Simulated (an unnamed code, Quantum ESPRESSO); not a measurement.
Records of electronic-structure calculations.

```
! title: Mode couplings of LaAg (Pm-3m) in a second program
! method: DFT PBEsol, scalar-relativistic, plane waves, PAW (and 1 further level or step)
! program: the unnamed code and Quantum ESPRESSO 7.5
! settings of one run: cutoff 420 eV, 4×4×4 k-mesh, Methfessel-Paxton occupations, smearing width 0.2 eV, 8×8×8 scattering mesh, electron occupations off, 2×2×2 q-mesh
! notes: The program’s warnings: eigensolver not converged. The resistivity is not converged: the component that moves most changes by 11 % between the two finest meshes at 300 K. In the run quoted no mode is imaginary at the wavevectors of the 2×2×2 mesh; another run of the session found or stopped at an imaginary mode. Only scattering by harmonic phonons counts; impurities, grain boundaries and thermal expansion are left out.
! run: PBEsol, q 2×2×2, k 4×4×4, scattering 8×8×8 (Methfessel–Paxton smearing of 0.2 eV)
! coupling constant λ: 0.556
! log mean phonon energy ħω_log: 7.82 meV
! states at the Fermi level: 1.02 states/eV/spin/cell
! resistivity at 300 K: 28.1 μΩ cm
! Drude plasma energy: 4.86 eV
! resistivity times mean free path: 10.9 × 10⁻¹⁶ Ω m²
! Hall coefficient at 300 K: 9.9 × 10⁻¹¹ m³/C
! change between its two finest scattering meshes: λ 12 %, resistivity at 300 K 11 %
! time of that run: 28 s
CELL_PARAMETERS angstrom
3.74991 0.00000 0.00000
0.00000 3.74991 0.00000
0.00000 0.00000 3.74991
ATOMIC_POSITIONS crystal
La 0.50000 0.50000 0.50000
Ag 0.00000 0.00000 0.00000
```

Measured cost of this study's runs, whether or not they are used above (PBEsol, LaAg, 2 atoms), on shared hosts:

| program | run | k-mesh | cutoff | q-mesh | dense mesh | hardware | wall time |
| --- | --- | --- | --- | --- | --- | --- | --- |
| unnamed code | SCF | 6×6×6 | 420 eV | – | – | 4 threads of Arm Neoverse V1 | 0.61 s |
| unnamed code | cell relaxation | 8×8×8 | 420 eV | – | – | 4 threads of Arm Neoverse V1 | 3 s |
| unnamed code | DFPT phonons and electron-phonon coupling | 4×4×4 | 420 eV | 2×2×2 | 8×8×8 | 4 threads of Arm Neoverse V1 | 28 s |

Each time is that of one step. Some steps read the files of earlier runs, which need not all be listed here.

[Logs are printed without paths, hosts, clocks, repeated set-up lines and the standing remarks that a program may print on its own settings, such as how far it seeks lower states.]

[Hosts, paths, dates, database ids (printed as entryN), source tags and the programs' standing remarks are cut or masked in the printed files.]
